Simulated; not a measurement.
# The valence band of Cs2HgSe2 as photoemission sees it, part 2 of 2

Wanted: projected DOS of Cs2HgSe2, weighted into photoemission and X-ray emission spectra, at several levels of theory.

DFT, PBE, plane-wave PAW, default files, scalar-relativistic (the session's first sound run).

So far. Step 2 (The base run): At this level the gap is 2.00 eV on the path.

## (3) With spin–orbit coupling

This step: DFT, PBE, plane-wave PAW, default files, with spin-orbit coupling.

Spin–orbit coupling splits and shifts levels of heavy atoms, so the bands are solved again with spinors.

File input.yaml:

```yaml
crystal:
  lattice:
    - [8.1849, 0.0, 0.0]
    - [0.0, 10.3302, 0.0]
    - [0.0, 0.0, 4.7112]
  atoms:
    - { symbol: Hg, position: [0.0, 0.0, 0.0] }
    - { symbol: Hg, position: [0.5, 0.5, 0.0] }
    - { symbol: Cs, position: [0.10778, 0.33311, 0.5] }
    - { symbol: Cs, position: [0.89222, 0.66689, 0.5] }
    - { symbol: Cs, position: [0.60778, 0.16689, 0.5] }
    - { symbol: Cs, position: [0.39222, 0.83311, 0.5] }
    - { symbol: Se, position: [0.26975, 0.09445, 0.0] }
    - { symbol: Se, position: [0.73025, 0.90555, 0.0] }
    - { symbol: Se, position: [0.76975, 0.40555, 0.0] }
    - { symbol: Se, position: [0.23025, 0.59445, 0.0] }
kpoints:
  mp_grid: { grid: [4, 4, 6] }
  band_path:
    path:
      - [0.0, 0.0, 0.0]
      - [0.5, 0.0, 0.0]
      - [0.5, 0.5, 0.0]
      - [0.0, 0.5, 0.0]
      - [0.0, 0.0, 0.0]
      - [0.0, 0.0, 0.5]
      - [0.5, 0.0, 0.5]
      - [0.5, 0.5, 0.5]
      - [0.0, 0.5, 0.5]
      - [0.0, 0.0, 0.5]
    npoints: 10
scf:
  occupations: { method: fermi_dirac, width: 0.02 }
  n_extra_bands: 48
hamiltonian:
  xc: pbe
  pseudopotentials: { kind: paw_fr }
output:
  forces: true
  stress: true
  dos:
    projected: true
    de: 0.05
    e_range: [-28, 12]
    nscf_kmesh: { grid: [6, 4, 8] }
    method: { smearing: { sigma: 0.08, scheme: gaussian } }
  fatbands: true
magnetization:
  noncollinear: true
  spin_orbit: true
```

Run with:

```bash
dft run input.yaml --threads 4 --pin off --max-ram 8192MiB --backend cpu --events-out ev --progress --plain --runs-dir out
```

Numbers of over 12 decimals in the logs are rounded to 6 here.

What it wrote:

```text
scf.n_extra_bands = 48 over 140 filled bands (N_el = 140.0): the run solves 188 bands
Engine: dft, aarch64-unknown-linux-gnu
Pseudopotentials: kind: paw_fr
Pseudopotential: Hg, paw_fr, valence charge 20, recommended cutoff 420 eV (normal), Hg.paw#standard-fr
Pseudopotential: Cs, paw_fr, valence charge 9, recommended cutoff 420 eV (normal), Cs.paw#standard-fr
Pseudopotential: Se, paw_fr, valence charge 16, recommended cutoff 420 eV (normal), Se.paw#standard-fr
Functional definition: PBE
  parameter kappa = 0.804
  parameter beta = 0.066725
  exchange = pbe_x(kappa = kappa, mu = beta*pi^2/3)
  correlation = pbe_c(beta = beta)
non-collinear run that drives no moment, with spin-orbit: no starting moment large enough to seed its density (crystal.atoms[].spin), no starting occupations that ask for one, no magnetisation constraint and no magnetic field, so the semilocal B_xc is pinned to zero
Crystal: 10 atoms, lattice volume = 398.340 Å³
Basis set: ecut = 420 eV, 7743 PW (Γ), exchange–correlation on 120×144×64 points (8 copies of the dense FFT grid, shifted against one another)
Bands: 188, of which v1, the nominal top of the filled ones, is band 140 counted from 1 (139 counted from 0)
Symmetry: 8 space group operations + 8 with time reversal
Magnetic group: BNS 55.354 (UNI 452), of the structure as read, at distance tolerance 7.4e-5 Å
k-points: 36 of 96
Projection manifold: j_resolved (fully-relativistic pseudo-atomic orbitals)
Non-local potential: Hg, projectors of the file, l = 0: 3, l = 1: 4, l = 2: 4, l = 3: 2
Non-local potential: Cs, projectors of the file, l = 0: 3, l = 1: 4, l = 2: 4, l = 3: 4
Non-local potential: Se, projectors of the file, l = 0: 2, l = 1: 4, l = 2: 6, l = 3: 2
PAW form: soft (Blöchl's): semilocal exchange-correlation on the pseudo side does not see the compensation charge
PAW one-centre angular grid: Hg, 590 points (default); XC on 64 Gauss nodes
PAW one-centre angular grid: Cs, 194 points (default); XC on 64 Gauss nodes
PAW one-centre angular grid: Se, 590 points (default); XC on 96 Gauss nodes
Initial density: superposition of atomic densities (chi_scale 0.1, normalization cell, long waves kept (reshape's long-wave potential 0.00 eV rms))
Initial wavefunctions: pseudopotential atomic-orbital guess
Functional: x = pbe(κ = 0.804, μ = 0.219515), c = pbe(β = 0.066725)
SCF iter   1: F=—  HF=-72300.241158 eV  |F-HF|=—  |Δ(HF+E_count)|=         —  Δρ=4.00e-2  dr2=1.70e1  dr2_m=0.00e0 (ungated)  ethr=3.10e-3  |M|=0.00e0 ∫|m|=0.00e0 μB  |m|>n=0.0e0 m-floor=0.0e0 τ_xc=0.0e0  β_m=0.30  ⟨swp⟩=7.9  Hψ=16946  notcnv=0  defer=696
preconditioner: auto → Resta (q_TF=auto, 2.292 Å⁻¹)  ε∞=3.5  [insulator: Δε(μ)=1.740 eV  Ē_g=10.275 eV  σ=0.020 eV  W_gap=1.00  n_scr=76 (ndim 8)  ℏωp=16.2 eV  f_vac=0.020  D(μ)=0.00/eV (n_scr^D=0)  ε∞_Penn≈3.5]
spin=Noncollinear: Resta preconditioning applied to the charge; magnetization (m_x, m_y, m_z) channels mix plain (no charge-response kernel on spin).
SCF iter   2: F=—  HF=-72296.703614 eV  |F-HF|=—  |Δ(HF+E_count)|=    3.54e0  Δρ=2.44e-2  dr2=6.52e0  dr2_m=0.00e0 (ungated)  ethr=3.10e-3  |M|=0.00e0 ∫|m|=0.00e0 μB  |m|>n=0.0e0 m-floor=0.0e0 τ_xc=0.0e0  β_m=0.52  ⟨swp⟩=2.9  Hψ=4832  notcnv=0  defer=1514
SCF iter   3: F=—  HF=-72294.257674 eV  |F-HF|=—  |Δ(HF+E_count)|=    2.45e0  Δρ=6.75e-3  dr2=3.97e-1  dr2_m=0.00e0 (ungated)  ethr=3.10e-3  |M|=0.00e0 ∫|m|=0.00e0 μB  |m|>n=0.0e0 m-floor=0.0e0 τ_xc=0.0e0  β_m=0.63  ⟨swp⟩=3.9  Hψ=5690  notcnv=0  defer=1496
SCF iter   4: F=—  HF=-72294.105901 eV  |F-HF|=—  |Δ(HF+E_count)|=   1.52e-1  Δρ=2.18e-3  dr2=3.45e-2  dr2_m=0.00e0 (ungated)  ethr=2.84e-4  |M|=0.00e0 ∫|m|=0.00e0 μB  |m|>n=0.0e0 m-floor=0.0e0 τ_xc=0.0e0  β_m=0.75  ⟨swp⟩=3.1  Hψ=5456  notcnv=0  defer=1494
SCF iter   5: F=—  HF=-72294.109030 eV  |F-HF|=—  |Δ(HF+E_count)|=   3.13e-3  Δρ=6.85e-4  dr2=3.18e-3  dr2_m=0.00e0 (ungated)  ethr=2.47e-5  |M|=0.00e0 ∫|m|=0.00e0 μB  |m|>n=0.0e0 m-floor=0.0e0 τ_xc=0.0e0  β_m=0.81  ⟨swp⟩=2.3  Hψ=4109  notcnv=0  defer=1494
SCF iter   6: F=—  HF=-72294.111014 eV  |F-HF|=—  |Δ(HF+E_count)|=   1.98e-3  Δρ=3.39e-4  dr2=6.88e-4  dr2_m=0.00e0 (ungated)  ethr=2.27e-6  |M|=0.00e0 ∫|m|=0.00e0 μB  |m|>n=0.0e0 m-floor=0.0e0 τ_xc=0.0e0  β_m=0.74  ⟨swp⟩=2.0  Hψ=4986  notcnv=0  defer=1494
SCF iter   7: F=—  HF=-72294.111203 eV  |F-HF|=—  |Δ(HF+E_count)|=   1.89e-4  Δρ=9.61e-5  dr2=3.98e-5  dr2_m=0.00e0 (ungated)  ethr=4.91e-7  |M|=0.00e0 ∫|m|=0.00e0 μB  |m|>n=0.0e0 m-floor=0.0e0 τ_xc=0.0e0  β_m=0.87  ⟨swp⟩=2.0  Hψ=4899  notcnv=0  defer=1494
SCF iter   8: F=—  HF=-72294.111393 eV  |F-HF|=—  |Δ(HF+E_count)|=   1.90e-4  Δρ=2.38e-5  dr2=4.13e-6  dr2_m=0.00e0 (ungated)  ethr=2.85e-8  |M|=0.00e0 ∫|m|=0.00e0 μB  |m|>n=0.0e0 m-floor=0.0e0 τ_xc=0.0e0  β_m=0.89  ⟨swp⟩=2.0  Hψ=4283  notcnv=0  defer=1494
SCF iter   9: F=—  HF=-72294.111398 eV  |F-HF|=—  |Δ(HF+E_count)|=   5.18e-6  Δρ=8.39e-6  dr2=4.34e-7  dr2_m=0.00e0 (ungated)  ethr=2.95e-9  |M|=0.00e0 ∫|m|=0.00e0 μB  |m|>n=0.0e0 m-floor=0.0e0 τ_xc=0.0e0  β_m=0.95  ⟨swp⟩=2.1  Hψ=3975  notcnv=0  defer=1494
SCF iter  10: F=-72294.111399 eV  HF=-72294.111399 eV  |F-HF|=1.53e-8  |Δ(HF+E_count)|=   4.03e-7  Δρ=1.38e-6  dr2=1.21e-8  dr2_m=0.00e0 (ungated)  ethr=7.14e-11  |M|=0.00e0 ∫|m|=0.00e0 μB  |m|>n=0.0e0 m-floor=0.0e0 τ_xc=0.0e0  ⟨swp⟩=13.8  Hψ=19956  notcnv=0
SCF 1 converged in 10 iterations: F = -72294.111399 eV  dr2 = 1.21e-8
[...]
NSCF: frozen V_eff on 91 k-points
```

It took 17 min on 4 threads of Arm Neoverse V2, shared host; peak memory 5.7 GiB.

The run was cut off at the time limit after its SCF cycle had converged; no result of it is taken.

## (4) With r²SCAN

This step: DFT, r2SCAN, plane-wave PAW, default files, scalar-relativistic.

The run is repeated with r²SCAN on the same cell, to see how much the levels hang on the functional.

input.yaml: that of step 3 with these lines changed.

```diff
@@ -33,6 +33,6 @@
   occupations: { method: fermi_dirac, width: 0.02 }
-  n_extra_bands: 48
+  n_extra_bands: 24
 hamiltonian:
-  xc: pbe
-  pseudopotentials: { kind: paw_fr }
+  xc: r2scan
+  pseudopotentials: { kind: paw }
 output:
@@ -45,6 +45,2 @@
     nscf_kmesh: { grid: [6, 4, 8] }
-    method: { smearing: { sigma: 0.08, scheme: gaussian } }
   fatbands: true
-magnetization:
-  noncollinear: true
-  spin_orbit: true
```

What it wrote:

```text
[...]
Crystal: 10 atoms, lattice volume = 398.340 Å³
Basis set: ecut = 500 eV, 10101 PW (Γ), exchange–correlation on 240×320×144 points (64 copies of the dense FFT grid, shifted against one another)
Bands: 94, of which v1, the nominal top of the filled ones, is band 70 counted from 1 (69 counted from 0)
Symmetry: 8 space group operations
[...]
k-points: 36 of 96
[...]
SCF iter   1: F=—  HF=-72322.260895 eV  |F-HF|=—  |Δ(HF+E_count)|=         —  Δρ=4.17e-3  dr2=8.12e-2  dr2_τ=5.28e-2  ethr=1.77e-3  ⟨swp⟩=7.4  Hψ=15478  notcnv=0  defer=259
[...]
SCF iter   7: F=-72322.308856 eV  HF=-72322.308856 eV  |F-HF|=3.73e-9  |Δ(HF+E_count)|=   6.01e-7  Δρ=3.08e-6  dr2=7.99e-8  dr2_τ=4.49e-9  ethr=7.14e-11  ⟨swp⟩=14.1  Hψ=19240  notcnv=0
SCF 1 converged in 7 iterations: F = -72322.308856 eV  dr2 = 7.99e-8
[...]
NSCF: frozen V_eff on 91 k-points
[...]
SCF converged after 7 iterations
Free energy (F): -72322.308856 eV
[...]
Internal energy: -72322.308856 eV  (E = F + TS)
E sigma→0 (E₀):  -72322.308856 eV
Fermi energy:    6.203816 eV
[...]
--- Forces (eV/Å), atoms counted from 1 ---
  atom   1  Hg     0.00000000    -0.00000000     0.00000000
  atom   2  Hg     0.00000000     0.00000000     0.00000000
  atom   3  Cs    -0.00969542     0.00132353     0.00000000
  atom   4  Cs     0.00969542    -0.00132353     0.00000000
  atom   5  Cs    -0.00969542    -0.00132353     0.00000000
  atom   6  Cs     0.00969542     0.00132353     0.00000000
  atom   7  Se     0.18038291     0.07512402     0.00000000
  atom   8  Se    -0.18038291    -0.07512402     0.00000000
  atom   9  Se     0.18038291    -0.07512402     0.00000000
  atom  10  Se    -0.18038291     0.07512402     0.00000000
  max |Σ_I F_I| component: 5.55e-17 eV/Å
--- Stress (GPa, compression-positive) ---
        1.316088       0.000000       0.000000
        0.000000       0.804365       0.000000
        0.000000       0.000000       0.757522
  P = ⅓ Tr σ = 0.9593 GPa (9.593 kbar)
--- Band table (eV; the first three rows and the last of 36) ---
  k-point 0: bands = [... 66 lower, 4.6357, 4.8064, 4.9416, 4.9743, 7.3538, 8.1450, 8.4301, 9.0099, ... 20 higher]
  k-point 1: bands = [... 66 lower, 4.4814, 4.6635, 4.8056, 4.8165, 7.5512, 8.2289, 8.2720, 9.1107, ... 20 higher]
  k-point 2: bands = [... 66 lower, 4.4104, 4.5448, 4.5533, 4.5673, 7.8575, 8.1023, 8.2996, 8.6159, ... 20 higher]
  k-point 35: bands = [... 66 lower, 4.3357, 4.3357, 4.8999, 4.8999, 7.6492, 7.6492, 8.5065, 8.5065, ... 20 higher]
```

Elapsed: 2.4 min, on 4 threads; peak memory 3.1 GiB; 9.7 min of CPU time.

Numbers from this step:

- free energy: -72322.3089 eV
- Fermi energy: 6.204 eV
- pressure: 0.9593 GPa
- gap on the k-mesh: 2.350 eV
- share of occupied states in no projected shell: 0.0082 of the occupied states in the window
- gap on the path: 2.345 eV
- least direct gap on the path: 2.380 eV
- valence top on path: 0.0054 eV

Electronic bands along the path, in eV, zero at the valence-band maximum; v1 is the highest filled band, c1 the lowest empty one:

```csv
point,v4,v3,v2,v1,c1,c2,c3,c4
Γ,-0.37,-0.20,-0.06,-0.03,2.35,3.14,3.43,4.01
halfway,-0.23,-0.14,-0.04,0.00,2.72,2.92,3.43,3.86
X,-0.10,-0.10,0.00,0.00,2.86,2.86,3.69,3.69
halfway,-0.15,-0.15,-0.01,-0.01,2.97,2.97,3.55,3.55
S,-0.20,-0.20,-0.02,-0.02,3.24,3.24,3.25,3.25
halfway,-0.29,-0.29,-0.03,-0.03,2.94,2.94,3.57,3.57
Y,-0.51,-0.51,-0.04,-0.04,2.79,2.79,3.75,3.75
halfway,-0.43,-0.29,-0.05,-0.03,2.47,3.19,3.35,3.99
Γ,-0.37,-0.20,-0.06,-0.03,2.35,3.14,3.43,4.01
halfway,-0.58,-0.47,-0.33,-0.32,2.71,3.16,3.27,4.01
Z,-0.70,-0.58,-0.55,-0.31,3.03,3.08,3.17,3.30
halfway,-0.59,-0.56,-0.35,-0.13,2.80,2.85,2.90,3.26
U,-0.59,-0.59,-0.10,-0.10,2.69,2.69,3.00,3.00
halfway,-0.63,-0.63,-0.10,-0.10,2.67,2.67,3.18,3.18
R,-0.67,-0.67,-0.10,-0.10,2.65,2.65,3.50,3.50
halfway,-0.63,-0.63,-0.24,-0.24,2.83,2.83,3.30,3.30
T,-0.59,-0.59,-0.42,-0.42,3.06,3.06,3.29,3.29
halfway,-0.59,-0.56,-0.56,-0.34,3.04,3.07,3.12,3.58
Z,-0.70,-0.58,-0.55,-0.31,3.03,3.08,3.17,3.30
```

Of the projections kept (Hg s, Hg d, Cs s, Cs p, Se s, Se p, not projected), the largest for each band there; the rest of the weight can lie on other orbitals:

```
point         v4         v3         v2         v1                  c1                  c2                  c3                  c4
    Γ  Se p 0.95  Se p 0.94  Se p 0.95  Se p 0.95           Cs s 0.34  not projected 0.98           Se p 0.43           Cs s 0.41
    X  Se p 0.93  Se p 0.93  Se p 0.94  Se p 0.94  not projected 0.36  not projected 0.36  not projected 0.57  not projected 0.57
    S  Se p 0.88  Se p 0.88  Se p 0.94  Se p 0.94  not projected 0.74  not projected 0.74           Se p 0.43           Se p 0.43
    Y  Se p 0.87  Se p 0.87  Se p 0.95  Se p 0.95           Se p 0.35           Se p 0.35  not projected 0.69  not projected 0.69
    Γ  Se p 0.95  Se p 0.94  Se p 0.95  Se p 0.95           Cs s 0.34  not projected 0.98           Se p 0.43           Cs s 0.41
    Z  Se p 0.93  Se p 0.89  Se p 0.90  Se p 0.92  not projected 0.59  not projected 0.94           Se p 0.46  not projected 0.95
```

Side by side:

```csv
quantity,this run,base run,difference
gap on the path (eV),2.3448,1.9985,0.346
least direct gap on the path (eV),2.3795,2.0316,0.348
gap on the k-mesh (eV),2.3502,2.0045,0.346
```

One result that differs is the gap on the path, 2.34 eV against 2.00 eV.

At this level the gap is 2.34 eV on the path.

## (5) Summary of results

| Quantity | Value |
| --- | --- |
| least gap on the mesh and the path | 2.00 eV |
| strongest listed peak within 13 eV of the zero, at 1486.7 eV | 6.5 eV binding, mostly Hg 5d |
| strongest listed peak within 13 eV of the zero, at 21.2 eV | 7.8 eV binding, mostly Cs 5p |
| Hg 5d centre of the filled part | -6.42 eV (9.9 states an atom) |
| PBE (88 s on 4 threads) | gap 2.00 eV, highest Al Kα peak within 13 eV at 6.5 eV (Hg 5d) |
| r²SCAN (2.4 min on 4 threads) | gap 2.34 eV, highest Al Kα peak within 13 eV at 6.6 eV (Hg 5d) |

In words: Cs2HgSe2 is an insulator or semiconductor at the base level (gap 2.00 eV), and its valence spectrum changes with photon energy as the shells' cross sections do. At 21.2 eV the valence spectrum has its highest listed peaks within 9.75 eV at 0.3 eV (Se 4p), 1.0 eV (Se 4p) and 7.8 eV (Cs 5p). At 1486.7 eV the valence spectrum has its highest listed peaks within 13 eV at 6.5 eV (Hg 5d) and 7.8 eV (Cs 5p). The shell named is the one with most of the intensity, cross sections included, not always the one with most states there. In the main run, from 1486.7 eV towards hard X-rays the Cs 5s share grows by 11 points, as its cross section falls more slowly with photon energy than those of the shells it gains on. With r²SCAN, the gap on the path moves from 2.00 to 2.34 eV. At 21.2 eV the area is led by Cs 5p (65 %), at 9251.7 eV by Hg 5d (32 %). These are Kohn–Sham levels; self-energy shifts and satellites are missing. Semilocal functionals underbind filled localised shells, so the Hg 5d peak should lie deeper in a measurement, and spin–orbit coupling splits d and f lines of heavy atoms. Each run has its own recipe for the spectra (widths, photon energies, in some runs the light), so peak heights and places can differ between runs for that reason too. Semilocal Kohn–Sham gaps are too small as a rule. Runs of this task that aren't shown: a run on the same cell and settings as one shown. Spin–orbit coupling is left out, which matters for the heavy atoms here.

[Logs are printed without paths, hosts, clocks, repeated set-up lines and the standing remarks that a program may print on its own settings, such as how far it seeks lower states.]

[Hosts, paths, dates, database ids (printed as entryN), source tags and the programs' standing remarks are cut or masked in the printed files.]

[Maps of the electrostatic potential energy from the program leave out the sawtooth potential of an applied field or a dipole correction, so their vacuum need not be flat; work functions include it.]

[Peak lists hold at most the 14 tallest peaks of each spectrum; further lines can be left out.]
